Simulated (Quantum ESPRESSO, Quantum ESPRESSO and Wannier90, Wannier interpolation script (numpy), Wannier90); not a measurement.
## Berry curvature and Hall response of NiPt

How large a transverse current does the Berry curvature of NiPt drive, and how does it follow the filling?

Calculated with Quantum ESPRESSO and Wannier90; PBE, plane waves, spinors with spin–orbit coupling; Wannier interpolation.

## (1) The starting structure

Symmetry: P4/mmm, No. 123, tetragonal system. The conventional cell has a = 2.710 Å, b = 2.710 Å, c = 3.578 Å, α = 90.00°, β = 90.00°, γ = 90.00°. Nearest to Ni lie 8 Pt at 2.62 Å and 4 Ni at 2.71 Å. Nearest to Pt lie 8 Ni at 2.62 Å and 4 Pt at 2.71 Å. Farther neighbours are not listed.

The cell is taken from the Materials Project. The cell comes from a database of computed structures and need not be a phase that has been made.

## (2) Self-consistent run

Anomalous and spin Hall currents need spin–orbit coupling here, so the states are spinors from the start. The run fixes the density and the energy scale for the windows of the Wannier step. With the coupling on, the direction of the moments lowers the symmetry and decides which components may be finite.

Starting order: parallel moments, majority spin along (0.00, 0.00, 1.00).

Contents of scf.in:

```
&control
  calculation = 'scf', prefix = 'w', outdir = './tmp', pseudo_dir = './pseudo'
/
&system
  ibrav = 0, nat = 2, ntyp = 2
  ecutwfc = 83
  occupations = 'smearing', smearing = 'fd', degauss = 0.003675
  nbnd = 55
  noncolin = .true., lspinorb = .true.
  starting_magnetization(1) = 0.067, angle1(1) = 0.0000, angle2(1) = 0.0000
/
&electrons
  conv_thr = 1e-09, mixing_beta = 0.4, mixing_mode = 'plain', electron_maxstep = 100
/
CELL_PARAMETERS angstrom
 2.70993979 0.00000000 0.00000000
 0.00000000 2.70993979 0.00000000
 0.00000000 0.00000000 3.57832000
ATOMIC_SPECIES
 Ni 1.0 Ni.upf
 Pt 1.0 Pt.upf
ATOMIC_POSITIONS crystal
 Ni 0.50000000 0.50000000 0.50000000
 Pt 0.00000000 0.00000000 0.00000000
K_POINTS automatic
 8 8 6 0 0 0
```

Run with:

```bash
> OMP_NUM_THREADS=1 mpirun -n 4 pw.x -nk 4 -in scf.in > scf.out
```

The program printed:

```text
[excerpt: banner, timings and solver notes left out]
Program PWSCF v.7.5 starts
     bravais-lattice index     =            0
     lattice parameter (alat)  =       5.1210  a.u.
     unit-cell volume          =     177.3352 (a.u.)^3
     number of atoms/cell      =            2
     number of atomic types    =            2
     number of electrons       =        36.00
     number of Kohn-Sham states=           55
     kinetic-energy cutoff     =      83.0000  Ry
     charge density cutoff     =     332.0000  Ry
     scf convergence threshold =      1.0E-09
     mixing beta               =       0.4000
     number of iterations used =            8  plain     mixing
     Exchange-correlation= PBE
                           (   1   4   3   4   0   0   0)
     Noncollinear calculation with spin-orbit
     celldm(1)=   5.121044  celldm(2)=   0.000000  celldm(3)=   0.000000
     celldm(4)=   0.000000  celldm(5)=   0.000000  celldm(6)=   0.000000
     crystal axes: (cart. coord. in units of alat)
               a(1) = (   1.000000   0.000000   0.000000 )
               a(2) = (   0.000000   1.000000   0.000000 )
               a(3) = (   0.000000   0.000000   1.320443 )
     reciprocal axes: (cart. coord. in units 2 pi/alat)
               b(1) = (  1.000000  0.000000  0.000000 )
               b(2) = (  0.000000  1.000000  0.000000 )
               b(3) = (  0.000000  0.000000  0.757322 )
     PseudoPot. # 1 for Ni read from file:
     ./pseudo/Ni.upf
     Pseudo is Norm-conserving + core correction, Zval = 18.0
     Generated using ONCVPSP code by D. R. Hamann
     PseudoPot. # 2 for Pt read from file:
     ./pseudo/Pt.upf
     Pseudo is Norm-conserving + core correction, Zval = 18.0
     Generated using ONCVPSP code by D. R. Hamann
     atomic species   valence    mass     pseudopotential
     Ni               18.00     1.00000     Ni( 1.00)
     Pt               18.00     1.00000     Pt( 1.00)
     16 Sym. Ops., with inversion, found
   Cartesian axes
     site n.     atom                  positions (alat units)
         1        Ni     tau(   1) = (   0.5000000   0.5000000   0.6602213  )
         2        Pt     tau(   2) = (   0.0000000   0.0000000   0.0000000  )
     number of k points=    60  Fermi-Dirac smearing, width (Ry)=  0.0037
                       cart. coord. in units 2pi/alat
        k(    1) = (   0.0000000   0.0000000   0.0000000), wk =   0.0026042
        k(    2) = (   0.0000000   0.0000000   0.1262203), wk =   0.0052083
[... cut ...]
    19.7229  20.0046  20.2650  20.3133  20.4013  20.6396  20.9027  20.9363
    21.1514  21.4054  21.9656  22.2300  23.7418  23.9980  24.6007  24.7799
    29.0528  29.2961  29.9564  30.1021  32.8243  32.8523  33.1706  33.2577
    33.9871  34.0313  34.9372  34.9792  43.5506  43.6323  43.6399
          k =-0.5000-0.5000 0.2524 (  2256 PWs)   bands (ev):
   -82.3284 -81.5441 -77.2734 -77.0738 -43.9972 -43.7684 -42.5579 -42.4840
   -42.0141 -41.6893 -41.4197 -41.1817 -27.8504 -27.6092 -27.5758 -27.4776
    14.7646  14.8982  15.7987  16.0229  16.2440  16.4952  17.2149  17.6145
    18.5873  18.8020  19.2479  19.5046  19.9563  20.3157  20.4484  20.5378
    20.7125  21.1849  21.9381  22.2053  25.8893  26.1433  26.9838  27.1802
    28.8001  28.9443  29.1855  29.4103  31.3396  31.3462  32.0881  32.1233
    32.2008  32.2911  33.6885  33.7848  44.8157  44.9047  45.0028
          k =-0.5000-0.5000-0.3787 (  2272 PWs)   bands (ev):
   -82.3284 -81.5441 -77.2733 -77.0738 -43.9974 -43.7689 -42.5565 -42.4837
   -42.0159 -41.6897 -41.4204 -41.1825 -27.8505 -27.6093 -27.5785 -27.4804
    14.9611  15.0879  15.9360  16.1112  16.4363  16.6014  17.8720  18.1163
    18.2766  18.4846  18.8867  19.0613  19.7405  19.8295  20.0200  20.3197
    20.4152  21.1796  21.9320  22.1983  27.2277  27.4537  28.3749  28.5238
    28.9847  29.2033  29.8926  30.0724  30.0833  30.0841  30.3718  30.4563
    30.4785  30.5154  33.8161  33.9135  45.6548  45.7408  45.7562
     the Fermi energy is    21.1995 ev
!    total energy              =    -597.17692829 Ry
     estimated scf accuracy    <          4.8E-10 Ry
     smearing contrib. (-TS)   =      -0.00198209 Ry
     internal energy E=F+TS    =    -597.17494619 Ry
     The total energy is F=E-TS. E is the sum of the following terms:
     one-electron contribution =    -222.72212917 Ry
     hartree contribution      =     135.81214781 Ry
     xc contribution           =     -90.56397929 Ry
     ewald contribution        =    -419.70098554 Ry
     total magnetization       =    -0.00    -0.00     1.04 Bohr mag/cell
     absolute magnetization    =     1.12 Bohr mag/cell
     convergence has been achieved in  14 iterations
     XML data file, charge density, pseudopotentials, collected wavefunctions
     Called by init_run:
     Called by electrons:
     Called by c_bands:
     Called by *egterg:
     Called by h_psi:
                                        0.00s GPU  (     715 calls)
     General routines
     Parallel routines
=------------------------------------------------------------------------------=
   JOB DONE.
=------------------------------------------------------------------------------=
=------------------------------------------------------------------------------=
   JOB DONE.
=------------------------------------------------------------------------------=
```

The job ended after 45 s (4 MPI ranks of Intel Xeon 6975P-C (Granite Rapids), shared host).

This step gave:

```yaml
fermi_energy: 21.20 eV
magnetization: 0, 0, 1.04 μB
absolute_magnetization: 1.12 μB
```

Spin moment in the sphere by atom:

| atom | x (μB) | y (μB) | z (μB) | size |
| --- | --- | --- | --- | --- |
| Ni1 | 0.000 | 0.000 | 0.740 | 0.740 |
| Pt2 | 0.000 | 0.000 | 0.333 | 0.333 |

The run ends ferromagnetic, in the typed pattern.

## (3) Reference path

A path that lies mostly off the mesh serves as the test of the interpolation.

Contents of bands.in:

```
&control
  calculation = 'bands', prefix = 'w', outdir = './tmp', pseudo_dir = './pseudo', verbosity = 'low'
/
&system
  ibrav = 0, nat = 2, ntyp = 2
  ecutwfc = 83
  occupations = 'smearing', smearing = 'fd', degauss = 0.003675
  nbnd = 55
  noncolin = .true., lspinorb = .true.
  starting_magnetization(1) = 0.067, angle1(1) = 0.0000, angle2(1) = 0.0000
/
&electrons
  conv_thr = 1e-09, mixing_beta = 0.4, mixing_mode = 'plain', electron_maxstep = 100, diago_full_acc = .true.
/
CELL_PARAMETERS angstrom
 2.70993979 0.00000000 0.00000000
 0.00000000 2.70993979 0.00000000
 0.00000000 0.00000000 3.57832000
ATOMIC_SPECIES
 Ni 1.0 Ni.upf
 Pt 1.0 Pt.upf
ATOMIC_POSITIONS crystal
 Ni 0.50000000 0.50000000 0.50000000
 Pt 0.00000000 0.00000000 0.00000000
K_POINTS crystal_b
6
 0.00000000 0.00000000 0.00000000 10
 0.00000000 0.50000000 0.00000000 10
 0.50000000 0.50000000 0.00000000 10
 0.00000000 0.00000000 0.00000000 10
 0.00000000 0.00000000 0.50000000 10
 0.00000000 0.50000000 0.50000000 10
```

Run with:

```bash
> OMP_NUM_THREADS=1 mpirun -n 4 pw.x -nk 4 -in bands.in > bands.out
```

The program printed:

```text
[excerpt: banner, timings and solver notes left out]
[banner, memory and clock lines left out]
     bravais-lattice index     =            0
     lattice parameter (alat)  =       5.1210  a.u.
     unit-cell volume          =     177.3352 (a.u.)^3
     number of atoms/cell      =            2
     number of atomic types    =            2
     number of electrons       =        36.00
     number of Kohn-Sham states=           55
     kinetic-energy cutoff     =      83.0000  Ry
     charge density cutoff     =     332.0000  Ry
     Exchange-correlation= PBE
[...]
-82.3318 -81.5476 -77.2887 -77.0892 -43.9843 -43.7633 -42.5180 -42.4483
   -41.9918 -41.6754 -41.4148 -41.1595 -27.7283 -27.6281 -27.3880 -27.3420
    14.5466  14.6969  14.8373  15.0513  17.4802  17.7203  17.9430  18.0859
    18.6067  18.6766  19.0461  19.6210  20.3088  20.3249  20.3952  20.5534
    21.0295  21.0571  21.1269  21.1499  21.1603  21.3240  21.7272  21.7480
    26.2400  26.5979  28.2198  28.4366  37.8106  37.8265  38.2225  38.2666
    39.4463  39.5413  41.5269  41.5993  43.6045  43.6504  44.7988
     XML data file, pseudopotentials, collected wavefunctions
                                        0.00s GPU  (     540 calls)
                                        0.00s GPU  (     540 calls)
```

Wall time 20 s (4 MPI ranks).

## (4) States on the Wannier mesh

This interface needs every point of a uniform mesh, without symmetry, and many empty states for the outer window.

Contents of nscf.in:

```
&control
  calculation = 'nscf', prefix = 'w', outdir = './tmp', pseudo_dir = './pseudo', verbosity = 'low'
/
&system
  ibrav = 0, nat = 2, ntyp = 2
  ecutwfc = 83
  occupations = 'smearing', smearing = 'fd', degauss = 0.003675
  nbnd = 90
  noncolin = .true., lspinorb = .true.
  starting_magnetization(1) = 0.067, angle1(1) = 0.0000, angle2(1) = 0.0000
  nosym = .true., noinv = .true.
/
&electrons
  conv_thr = 1e-09, mixing_beta = 0.4, mixing_mode = 'plain', electron_maxstep = 100, diago_full_acc = .true.
/
CELL_PARAMETERS angstrom
 2.70993979 0.00000000 0.00000000
 0.00000000 2.70993979 0.00000000
 0.00000000 0.00000000 3.57832000
ATOMIC_SPECIES
 Ni 1.0 Ni.upf
 Pt 1.0 Pt.upf
ATOMIC_POSITIONS crystal
 Ni 0.50000000 0.50000000 0.50000000
 Pt 0.00000000 0.00000000 0.00000000
K_POINTS crystal
100
 0.0000000000 0.0000000000 0.0000000000 0.01000000
 0.0000000000 0.0000000000 0.2500000000 0.01000000
 0.0000000000 0.0000000000 0.5000000000 0.01000000
 ... (the rest of the uniform mesh)
```

Run with:

```bash
> OMP_NUM_THREADS=1 mpirun -n 4 pw.x -nk 4 -in nscf.in > nscf.out
```

The program printed:

```text
[excerpt: banner, timings and solver notes left out]
[banner, memory and clock lines left out]
     bravais-lattice index     =            0
     lattice parameter (alat)  =       5.1210  a.u.
     unit-cell volume          =     177.3352 (a.u.)^3
     number of atoms/cell      =            2
     number of atomic types    =            2
     number of electrons       =        36.00
     number of Kohn-Sham states=           90
     kinetic-energy cutoff     =      83.0000  Ry
     charge density cutoff     =     332.0000  Ry
[...]
new r_m :   0.3991 (alat units)  2.0436 (a.u.) for type    2
     The potential is recalculated from file :
     ./tmp/w.save/charge-density
     Starting wfcs are   40 randomized atomic wfcs +   50 random wfcs
     Band Structure Calculation
     End of band structure calculation
     Number of k-points >= 100: set verbosity='high' to print the bands.
     the Fermi energy is    21.1912 ev
     (compare with:    21.1995 eV, computed in scf)
     XML data file, pseudopotentials, collected wavefunctions
                                        0.00s GPU  (     862 calls)
                                        0.00s GPU  (     862 calls)
```

Elapsed: 69 s, on 4 MPI ranks.

## (5) Overlaps, projections and spin matrices

Overlaps between neighbouring points give spreads and the position operator; the spin matrices serve the spin current.

Contents of pw2wan.in:

```
&inputpp
  outdir = './tmp', prefix = 'w', seedname = 'w'
  write_mmn = .true., write_amn = .true., write_spn = .true., spn_formatted = .true.
/
```

Run with:

```bash
> OMP_NUM_THREADS=1 mpirun -n 4 pw2wannier90.x -in pw2wan.in > pw2wannier90.out
```

The program printed:

```text
[excerpt: banner, timings and solver notes left out]
[banner, memory and clock lines left out]
     Reading nscf_save data
     ./tmp/w.save/
     IMPORTANT: XC functional enforced from input :
     Exchange-correlation= PBE
                           (   1   4   3   4   0   0   0)
     Any further DFT definition will be discarded
     Please, verify this is what you really want
     Reading collected, re-writing distributed wavefunctions
      Spin CASE ( non-collinear )
  Wannier mode is: standalone
  -----------------
  *** Reading nnkp
  -----------------
[...]
0.500000    0.500000    0.660221  1  1  1    1.000000
[... cut ...]
  *** Compute  A projections
  Number of local k points =      100
  AMN calculated
  ---------------
  *** Compute  M
  ---------------
  Number of local k points =      100
  MMN calculated
  ------------------
  *** Compute  Spin
  ------------------
  Number of local k points =      100
  SPIN calculated
  *** Orbital terms are not computed
  *** SHC terms are not computed
  ----------------
  *** Write bands
  ----------------
  *** Plot info is not printed
  *** Parity info is not printed
  ------------
  *** Stop pp
  ------------
     Internal routines:
     Internal routines:
```

Elapsed: 17 s, on 4 MPI ranks; 66 s of CPU time.

## (6) Wannier90

Wannier90 first disentangles the subspace, then fixes the gauge.

Contents of w.win:

```
num_wann = 36
num_bands = 74
exclude_bands = 1-16
dis_win_max = 68.41
dis_froz_max = 24.2
dis_num_iter = 200
dis_conv_tol = 1e-7
dis_mix_ratio = 0.8
num_iter = 200
conv_tol = 1e-6
conv_window = 4
num_print_cycles = 50
guiding_centres = true
spinors = true
spn_formatted = true
write_u_matrices = true
begin projections
f=0.500000,0.500000,0.500000:s;p;d
f=0.000000,0.000000,0.000000:s;p;d
end projections
begin unit_cell_cart
ang
 2.70993979 0.00000000 0.00000000
 0.00000000 2.70993979 0.00000000
 0.00000000 0.00000000 3.57832000
end unit_cell_cart
begin atoms_frac
Ni 0.50000000 0.50000000 0.50000000
Pt 0.00000000 0.00000000 0.00000000
end atoms_frac
mp_grid = 5 5 4
begin kpoints
 0.0000000000 0.0000000000 0.0000000000
 0.0000000000 0.0000000000 0.2500000000
 0.0000000000 0.0000000000 0.5000000000
 ... (the rest of the uniform mesh)
end kpoints
```

Run with:

```bash
> OMP_NUM_THREADS=1 mpirun -n 4 wannier90.x w > wannier90.out
```

The program printed:

```text
[excerpt: banners, tables of k-points and intermediate centres left out]
                                    SYSTEM
                                    ------
                              Lattice Vectors (Ang)
                    a_1     2.709940   0.000000   0.000000
                    a_2     0.000000   2.709940   0.000000
                    a_3     0.000000   0.000000   3.578320
                   Unit Cell Volume:      26.27837  (Ang^3)
                        Reciprocal-Space Vectors (Ang^-1)
                    b_1     2.318570   0.000000   0.000000
                    b_2     0.000000   2.318570   0.000000
                    b_3     0.000000   0.000000   1.755904
 *----------------------------------------------------------------------------*
 |   Site       Fractional Coordinate          Cartesian Coordinate (Ang)     |
 +----------------------------------------------------------------------------+
 | ni   1   0.50000   0.50000   0.50000   |    1.35497   1.35497   1.78916    |
 | pt   1   0.00000   0.00000   0.00000   |    0.00000   0.00000   0.00000    |
 *----------------------------------------------------------------------------*
                                ------------
                                K-POINT GRID
                                ------------
             Grid size =  5 x  5 x  4      Total points =  100
 *---------------------------------- MAIN ------------------------------------*
 |  Number of Wannier Functions               :                36             |
 |  Number of Objective Wannier Functions     :                36             |
 |  Number of input Bloch states              :                74             |
[... cut ...]
  WF centre and spread    4  (  1.356425,  1.357687,  2.336802 )     0.79317863
  WF centre and spread    5  (  0.775445,  1.361301,  1.790456 )     0.76363158
  WF centre and spread    6  (  0.773452,  1.361136,  1.786246 )     0.76019075
  WF centre and spread    7  (  1.360852,  0.780981,  1.791721 )     0.75968364
  WF centre and spread    8  (  1.360183,  0.768634,  1.787839 )     0.76336903
  WF centre and spread    9  (  1.354771,  1.353698,  2.326672 )     0.78488826
  WF centre and spread   10  (  1.353962,  1.354665,  1.247107 )     0.78850026
  WF centre and spread   11  (  1.353381,  1.354974,  1.787041 )     0.39771574
  WF centre and spread   12  (  1.354691,  1.354978,  1.793602 )     0.41240837
  WF centre and spread   13  (  1.354950,  1.354619,  1.784899 )     0.39775791
  WF centre and spread   14  (  1.354998,  1.353514,  1.791388 )     0.41236387
  WF centre and spread   15  (  1.922218,  1.350080,  1.791700 )     0.75541019
  WF centre and spread   16  (  1.351390,  1.930661,  1.786575 )     0.75649173
  WF centre and spread   17  (  1.342544,  1.354431,  1.789149 )     0.40170718
  WF centre and spread   18  (  1.354410,  1.343353,  1.789175 )     0.41390380
  WF centre and spread   19  ( -0.363768,  0.552284, -0.015402 )     0.96348441
  WF centre and spread   20  (  0.243929,  0.555216, -0.020568 )     0.95048497
  WF centre and spread   21  ( -0.022426,  0.008119,  0.730041 )     0.95284624
  WF centre and spread   22  (  0.022723,  0.012784,  0.736109 )     0.95395609
  WF centre and spread   23  (  0.505269,  0.420457, -0.002047 )     0.96005225
  WF centre and spread   24  ( -0.510146,  0.390119, -0.001484 )     0.95178978
  WF centre and spread   25  ( -0.391863, -0.538779, -0.000739 )     0.96176874
  WF centre and spread   26  (  0.298018, -0.547153,  0.004543 )     0.94968684
  WF centre and spread   27  ( -0.010260, -0.005462, -0.726885 )     0.95192923
  WF centre and spread   28  (  0.010691, -0.007572, -0.733116 )     0.95310081
  WF centre and spread   29  (  0.015177,  0.000235,  0.006227 )     0.80704393
  WF centre and spread   30  ( -0.014509,  0.000347,  0.005171 )     0.81229125
  WF centre and spread   31  ( -0.000046, -0.001355,  0.006742 )     0.80635563
  WF centre and spread   32  (  0.000031, -0.002319,  0.008672 )     0.81143230
  WF centre and spread   33  ( -0.214621,  0.006567, -0.001221 )     0.84398167
  WF centre and spread   34  (  0.433357,  0.023310, -0.003240 )     0.91781242
  WF centre and spread   35  (  0.489611, -0.441805,  0.003394 )     0.95950934
  WF centre and spread   36  ( -0.488222, -0.424767,  0.004070 )     0.95132044
  Sum of centres and spreads ( 24.391897, 24.389296, 32.205163 )    28.12867644
         Spreads (Ang^2)       Omega I      =    22.512625614
        ================       Omega D      =     0.005607882
                               Omega OD     =     5.610442944
    Final Spread (Ang^2)       Omega Total  =    28.128676440
 Writing checkpoint file w.chk... done
 *---------------------------------------------------------------------------*
 |                               PLOTTING                                    |
 *---------------------------------------------------------------------------*
 *===========================================================================*
 *===========================================================================*
 All done: wannier90 exiting
```

Numbers from this step:

| Property | Result |
| --- | --- |
| gauge-invariant spread | 22.51 Å² |
| diagonal spread | 0.005608 Å² |
| off-diagonal spread | 5.610 Å² |
| total spread | 28.13 Å² |

(Part 1 of 4 ends here.)

[Logs and program files are shortened in this print: banners, set-up blocks, solver, clock and traceback lines can be left out without a mark of their own.]

[Logs are printed without paths, hosts, clocks, repeated set-up lines and the standing remarks that a program may print on its own settings, such as how far it seeks lower states.]

[Hosts, paths, dates, database ids (printed as entryN), source tags and the programs' standing remarks are cut or masked in the printed files.]

[Where a cell is said to come from a database of computed structures, the database is the Materials Project.]

[Lattice constants of own cells that a recipe calls measured were typed without a cited source.]
